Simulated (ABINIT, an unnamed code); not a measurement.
# AlAs (F-43m): third-order response, part 3 of 3

Wanted: vibrational spectra of AlAs (F-43m) from linear and non-linear response.

ABINIT 10.8.3; DFT LDA, scalar-relativistic, plane waves, HGH norm-conserving pseudopotentials.

So far, mean static dielectric tensor (ions relaxed, fixed cell): step 6 (modes with the sum rule) 11.4.

**8. Cross-check with the unnamed code**

The same cell goes through another code, with its own cutoff. The potentials differ. Its k mesh is centred on Γ.

This step: DFT LDA, scalar-relativistic, plane waves, PseudoDojo norm-conserving pseudopotentials (unnamed code).

File input.yaml:

```yaml
crystal:
  lattice:
    - [0.0, 2.8062955366, 2.8062955366]
    - [2.8062955366, 0.0, 2.8062955366]
    - [2.8062955366, 2.8062955366, 0.0]
  atoms:
    - { symbol: Al, position: [0.0, 0.0, 0.0] }
    - { symbol: As, position: [0.25, 0.25, 0.25] }
kpoints:
  mp_grid: { grid: [8, 8, 8] }
hamiltonian:
  xc: lda
  pseudopotentials: { kind: nc, accuracy: standard }
scf:
  occupations: { method: fixed }
output:
  eigenvalues: true
phonons:
  method: dfpt
  dielectric: true
  rigid_motions: translations
  raman: true
```

On the command line:

```console
dft run input.yaml --threads 2 --pin off --max-ram 4096MiB --backend cpu --events-out ev --progress --plain --runs-dir out
```

Log:

```text
Engine: dft, x86_64-unknown-linux-gnu
Pseudopotentials: kind: nc
Pseudopotential: Al, nc, valence charge 3, recommended cutoff 598.650497 eV (normal), Al.nc.paw (PseudoDojo's, or run here from an input of PseudoDojo's; its table is named by hamiltonian.pseudopotentials.accuracy)
Pseudopotential: As, nc, valence charge 15, recommended cutoff 1088.45545 eV (normal), As.nc.paw (PseudoDojo's, or run here from an input of PseudoDojo's; its table is named by hamiltonian.pseudopotentials.accuracy)
Functional definition: SPW92
  exchange = slater_x
  correlation = pw_c
Crystal: 2 atoms, lattice volume = 44.201 Å³
Basis set: ecut = 1088.45545 eV, 3647 PW (Γ), exchange–correlation on 90×90×90 points (8 copies of the dense FFT grid, shifted against one another)
Bands: 13, of which v1, the nominal top of the filled ones, is band 9 counted from 1 (8 counted from 0)
Symmetry: 24 space group operations
k-points: 95 of 512 (irreducible under 4 space group operations, time reversal used)
Non-local potential: Al, projectors of the file, l = 0: 2, l = 1: 2, l = 2: 2
Non-local potential: As, projectors of the file, l = 0: 2, l = 1: 2, l = 2: 2
Initial density: superposition of atomic densities (chi_scale 0.1, normalization cell, long waves kept (reshape's long-wave potential 0.00 eV rms))
Initial wavefunctions: pseudopotential atomic-orbital guess
Functional: x = slater, c = lda
SCF iter   1: F=—  HF=-2949.164311 eV  |F-HF|=—  |Δ(HF+E_count)|=         —  Δρ=3.86e-2  dr2=6.88e-1  ethr=3.10e-3  ⟨swp⟩=5.2  Hψ=6522  notcnv=0  defer=176
preconditioner: auto → none  [insulator: Δε(μ)=1.809 eV  Ē_g=10.236 eV  n_scr=14 (ndim 8)  ℏωp=15.8 eV  f_vac=0.000  ε∞_Penn≈3.4]
SCF iter   2: F=—  HF=-2948.978421 eV  |F-HF|=—  |Δ(HF+E_count)|=   1.86e-1  Δρ=1.65e-2  dr2=8.92e-2  ethr=3.10e-3  ⟨swp⟩=2.0  Hψ=2200  notcnv=0  defer=176
SCF iter   3: F=—  HF=-2948.958061 eV  |F-HF|=—  |Δ(HF+E_count)|=   2.04e-2  Δρ=3.96e-3  dr2=5.95e-3  ethr=4.96e-4  ⟨swp⟩=3.0  Hψ=2287  notcnv=0  defer=180
SCF iter   4: F=—  HF=-2948.956499 eV  |F-HF|=—  |Δ(HF+E_count)|=   1.56e-3  Δρ=8.92e-4  dr2=1.12e-4  ethr=3.31e-5  ⟨swp⟩=2.2  Hψ=1755  notcnv=0  defer=182
SCF iter   5: F=—  HF=-2948.956484 eV  |F-HF|=—  |Δ(HF+E_count)|=   1.51e-5  Δρ=4.09e-5  dr2=3.63e-7  ethr=6.24e-7  ⟨swp⟩=2.8  Hψ=2137  notcnv=0  defer=181
SCF iter   6: F=—  HF=-2948.956539 eV  |F-HF|=—  |Δ(HF+E_count)|=   5.50e-5  Δρ=9.70e-6  dr2=1.19e-8  ethr=2.02e-9  ⟨swp⟩=2.1  Hψ=1566  notcnv=0  defer=180
SCF iter   7: F=-2948.956539 eV  HF=-2948.956539 eV  |F-HF|=6.37e-12  |Δ(HF+E_count)|=   1.87e-9  Δρ=7.52e-7  dr2=9.63e-11  ethr=1.00e-12  ⟨swp⟩=9.9  Hψ=10282  notcnv=0
SCF 1 converged in 7 iterations: F = -2948.956539 eV  dr2 = 9.63e-11
DFPT response loops at Γ: preconditioner auto → none (the input reference at scf.mixing.eps_inf says where Resta's filter doesn't serve); β = 0.50; Broyden in place of MSR1
── the response to a field inside a basis, on 8×8×8 k-points: an SCF that follows is theirs, and a resumed run solves both again ──
Bands: 10, of which v1, the nominal top of the filled ones, is band 9 counted from 1 (8 counted from 0)
k-points: 60
Initial density: handed on by an earlier stage of this run
Initial wavefunctions: pseudopotential atomic-orbital guess (no wavefunctions were taken with the density)
Eigensolver: Dense (60 Hₖ)
SCF iter   1: F=—  HF=-2948.955218 eV  |F-HF|=—  |Δ(HF+E_count)|=         —  Δρ=1.38e-4  dr2=3.86e-6  ethr=1.00e-1
preconditioner: auto → none  [insulator: Δε(μ)=1.545 eV  Ē_g=7.754 eV  n_scr=14 (ndim 8)  ℏωp=15.8 eV  f_vac=0.001  ε∞_Penn≈5.2]
SCF iter   2: F=—  HF=-2948.955217 eV  |F-HF|=—  |Δ(HF+E_count)|=   9.31e-7  Δρ=6.00e-5  dr2=3.34e-7  ethr=2.15e-8
SCF iter   3: F=—  HF=-2948.955217 eV  |F-HF|=—  |Δ(HF+E_count)|=   1.03e-8  Δρ=2.02e-5  dr2=3.07e-8  ethr=1.86e-9
SCF iter   4: F=—  HF=-2948.955217 eV  |F-HF|=—  |Δ(HF+E_count)|=   8.51e-9  Δρ=3.79e-6  dr2=8.32e-10  ethr=1.71e-10
SCF iter   5: F=-2948.955217 eV  HF=-2948.955217 eV  |F-HF|=1.82e-12  |Δ(HF+E_count)|=  3.23e-10  Δρ=1.05e-7  dr2=1.48e-12  ethr=4.62e-12
SCF 1 converged in 5 iterations: F = -2948.955217 eV  dr2 = 1.48e-12
DFPT response loops at Γ: mixed as the last ones told, above
DFPT response loops at Γ: mixed as the last ones told, above
WARN: field response: ε∞ stands inside a basis, on 8×8×8 points; the force constants stand on the 8×8×8 k-mesh, whose period is 11.32 times the interband length at k = (0.0000, 0.0000, 0.0000), direct gap 2.040 eV, under 14: take them and everything formed from them as unconverged, and compare with a denser kpoints.mp_grid
SCF converged after 7 iterations
Free energy (F): -2948.956539 eV
Harris-Foulkes:  -2948.956539 eV  (|F-HF|=6.37e-12)
Internal energy: -2948.956539 eV  (E = F + TS)
E sigma→0 (E₀):  -2948.956539 eV
Fermi energy:    6.533245 eV
--- Per-component energies (eV) ---
  E_band       = -266.095980
  E_kinetic    = 2091.807291
  E_local      = -2546.990105  (includes V_loc(G=0)·N_el)
  E_nonlocal   = -1370.096927
  E_hartree    = 1012.070754
  E_xc         = -666.902404
  E_vxc        = -464.957516  (∫ρ·V_xc dr)
  E_ewald      = -1468.845147
  E_smearing   = -0.000000  (= −TS)
  E_closure    = -0.000000  (closes the sum)
  Σ components = -2948.956539   (vs F -2948.956539, Δ=0.00e0)
--- Band table (eV; the first three rows and the last of 95) ---
  k-point 0: bands = [... 5 lower, -5.5283, 6.5332, 6.5332, 6.5332, 8.5735, 10.8412, 10.8412, 10.8412]
  k-point 1: bands = [... 5 lower, -5.3715, 5.0704, 6.3684, 6.3684, 9.3293, 11.1287, 11.1287, 11.2445]
  k-point 2: bands = [... 5 lower, -4.9357, 3.0695, 6.0442, 6.0442, 9.1302, 11.4673, 11.4673, 13.0062]
  k-point 94: bands = [... 5 lower, -3.4677, 1.3692, 3.2431, 3.6133, 10.8085, 12.2358, 12.2516, 12.5596]
--- Phonons (Γ-DFPT): 2 representative perturbations + reference, on 95 of 512 k-points (Σ response iterations 6) ---
  k mesh reduced under 4 symmetry operations, with k and −k counted as one. Each operation leaves every solved perturbation unchanged. A smaller set is not considered because the run solves the response to a homogeneous field
  ASR residual: 6.960e-4 → 0.000e0 eV/Å²; symmetrization residual: 2.608e-5 eV/Å²
  ASR residual per site (eV/Å²): 1.78e-4 6.96e-4
  Γ frequencies (cm⁻¹): 0.00 0.00 0.00 361.52 361.52 361.52
  ε∞ (high-frequency dielectric tensor):
        9.360199     0.000000     0.000000
        0.000000     9.360199     0.000000
        0.000000     0.000000     9.360199
  ε⁰ (static dielectric tensor: ions relaxed, cell fixed):
       11.303423     0.000000     0.000000
        0.000000    11.303423    -0.000000
        0.000000    -0.000000    11.303423
  ε⁰ − ε∞ (ionic part):
        1.943225     0.000000    -0.000000
        0.000000     1.943225    -0.000000
       -0.000000    -0.000000     1.943225
  softest optical mode at Γ: 361.52 cm⁻¹; the repairs (sum rule, projections) moved no ω² at Γ by more than (2.03 cm⁻¹)²
  Born effective charges Z* (e; rows j = field, columns β = displacement):
    site 0:
         2.12734    0.00000    0.00000
         0.00000    2.12734    0.00000
        -0.00000    0.00000    2.12734
    site 1:
        -2.12734   -0.00000   -0.00000
        -0.00000   -2.12734   -0.00000
         0.00000   -0.00000   -2.12734
  Z* charge neutrality: 1.087e-3 e pre-enforcement
  solved inside a basis spanned on kpoints, on 8×8×8 k-points transformed towards the longest dipole: ε∞ is read to err by 3.0e-2, Z* by 1.6e-2 e (field_mesh: kpoints solves on kpoints); Z* is corrected for what the basis lacks
  Raman tensors (in the event stream and the table raman_tensors.tsv): an entry may err by 1.6e-2 Å², one of the second-order susceptibility by 1.4e-1 pm/V (basis, points and sum rule); their sum over the sites missed zero by 6.202e-5 Å² ahead of its enforcement
  optical modes at Γ without the LO–TO term, one row a degenerate level:
      ω (cm⁻¹)  modes    IR ((D/Å)²/amu)  static Raman (Å⁴/amu)  depolarisation
        361.52      3            15.7895               200.6145           0.750
  optical modes at Γ + LO–TO along q̂ = [1.0000, 0.0000, 0.0000]:
      ω (cm⁻¹)  modes    IR ((D/Å)²/amu)  static Raman (Å⁴/amu)  depolarisation
        361.52      2            10.5264               133.7430           0.750
        397.27      1             5.2632               165.7129           0.750
  optical modes at Γ + LO–TO along q̂ = [0.0000, 1.0000, 0.0000]:
      ω (cm⁻¹)  modes    IR ((D/Å)²/amu)  static Raman (Å⁴/amu)  depolarisation
        361.52      2            10.5264               133.7430           0.750
        397.27      1             5.2632               165.7129           0.750
  optical modes at Γ + LO–TO along q̂ = [0.0000, 0.0000, 1.0000]:
      ω (cm⁻¹)  modes    IR ((D/Å)²/amu)  static Raman (Å⁴/amu)  depolarisation
        361.52      2            10.5264               133.7430           0.750
        397.27      1             5.2632               165.7129           0.750
```

Wall time 95 s (2 threads of Intel Xeon 6975P-C (Granite Rapids), shared host); peak memory 1 GiB; 3.1 min of CPU time.

This step gave:

```
gap on the k-mesh                                : 1.311 eV
sum-rule residual before enforcement             : 6.96e-4 eV/Å²
miss of the charge sum rule                      : 0.001087 e
estimated error of the dielectric tensor         : 0.03005
estimated error of the Born charges              : 0.01639 e
highest optical zone-centre mode (no LO-TO term) : 361.5 cm⁻¹
lowest optical zone-centre mode                  : 361.5 cm⁻¹
mean high-frequency dielectric constant          : 9.360
largest Born charge in size (third of the trace) : 2.127 e
mean static dielectric constant                  : 11.30
highest mode moved by the LO-TO term             : 397.3 cm⁻¹
```

Transverse modes. Lines of the infrared spectrum (strongest = 100):

```
position (cm⁻¹)  label  IR intensity ((D/Å)²/amu), degenerate modes summed, relative
            362     T2                                                           100
```

Activity x (w_L - w)^4 (n + 1)/w, 532 nm, 300 K. Raman lines, with heights relative to the strongest:

```
position (cm⁻¹)  label  Stokes intensity, strongest 100
            362     T2                              100
```

The log warns that the force constants on this k mesh are to be taken as unconverged.

**9. Side by side: ABINIT HGH and the unnamed code, PseudoDojo**

Numbers from this step:

| Item | Value |
| --- | --- |
| root-mean-square difference | 4 cm⁻¹ |
| largest difference | 4 cm⁻¹ |

Optical modes, paired by symmetry label. Frequencies side by side, by row:

```
q (reciprocal lattice)  mode  ABINIT HGH (cm⁻¹)  unnamed, PseudoDojo (cm⁻¹)
                 0 0 0     4              357.5                      361.5
                 0 0 0     5              357.5                      361.5
                 0 0 0     6              357.5                      361.5
```

The two runs side by side. Further quantities:

```
                                                                               quantity  ABINIT HGH  unnamed, PseudoDojo
                                                                                mean ε∞       9.404                9.36
largest Born charge in size (e; the first before, the second after the charge sum rule)       2.143               2.127
                                                       summed IR intensity ((D/Å)²/amu)       15.99               15.79
                                                         summed Raman activity (Å⁴/amu)       216.7               200.6
```

At the zone centre the largest difference (acoustic modes at Γ apart) is 1 % of the highest mode; the summed Raman activity differs by 8.0 %.

**10. What came out**

```
space group after relaxation                                           : F-43m
volume per atom                                                        : 22.1 Å³
highest optical zone-centre mode (no LO-TO term)                       : 357.5 cm⁻¹
highest mode moved by the LO-TO term                                   : 393.9 cm⁻¹
mean high-frequency dielectric constant                                : 9.40
largest Born charge in size (third of the trace)                       : 2.14 e
mean static dielectric constant                                        : 11.4
imaginary optical modes at the zone centre (no q mesh in this session) : none
largest difference from the unnamed code, PseudoDojo                             : 4 cm⁻¹
```

In words: The largest Raman activity of AlAs (F-43m) lies at 358 cm⁻¹ and the strongest infrared line at 358 cm⁻¹ (transverse modes). At the LDA level the optical modes of AlAs (F-43m) at the zone centre (no LO-TO term) lie at 358 cm⁻¹. Along the directions run, the highest mode that the macroscopic field moves lies at 394 cm⁻¹. Lattice motion raises the mean dielectric constant from 9.404 to 11.42. The Raman intensities rest on static tensors of the transverse modes; green light lies near or above this gap, where resonance changes them. The Born charge of Al is 2.139 e against a formal charge of +3: moving the atom carries less polarisation than a rigid ion would, as is usual in tetrahedral, largely covalent crystals. The Lyddane-Sachs-Teller relation holds: (ωLO/ωTO)² is 1.21 and ε₀/ε∞ is 1.21. ABINIT HGH and the unnamed code, PseudoDojo differ by 4.0 cm⁻¹ in the root mean square and by 4.0 cm⁻¹ at most, 1.1 % of the highest mode compared (acoustic modes at Γ left out); the two use different potentials, and the cell was not relaxed for the second set. These are harmonic frequencies at zero temperature: anharmonic shifts and linewidths and thermal expansion are left out. The HGH files keep few electrons and have no core correction, which is cheap but rough for As. The unnamed code's log warns that force constants on this k mesh are to be taken as unconverged.

[Host names and launcher messages were left out of these logs when they were recorded.]

[Logs are printed without paths, hosts, clocks, repeated set-up lines and the standing remarks that a program may print on its own settings, such as how far it seeks lower states.]

[Hosts, paths, dates, database ids (printed as entryN), source tags and the programs' standing remarks are cut or masked in the printed files.]
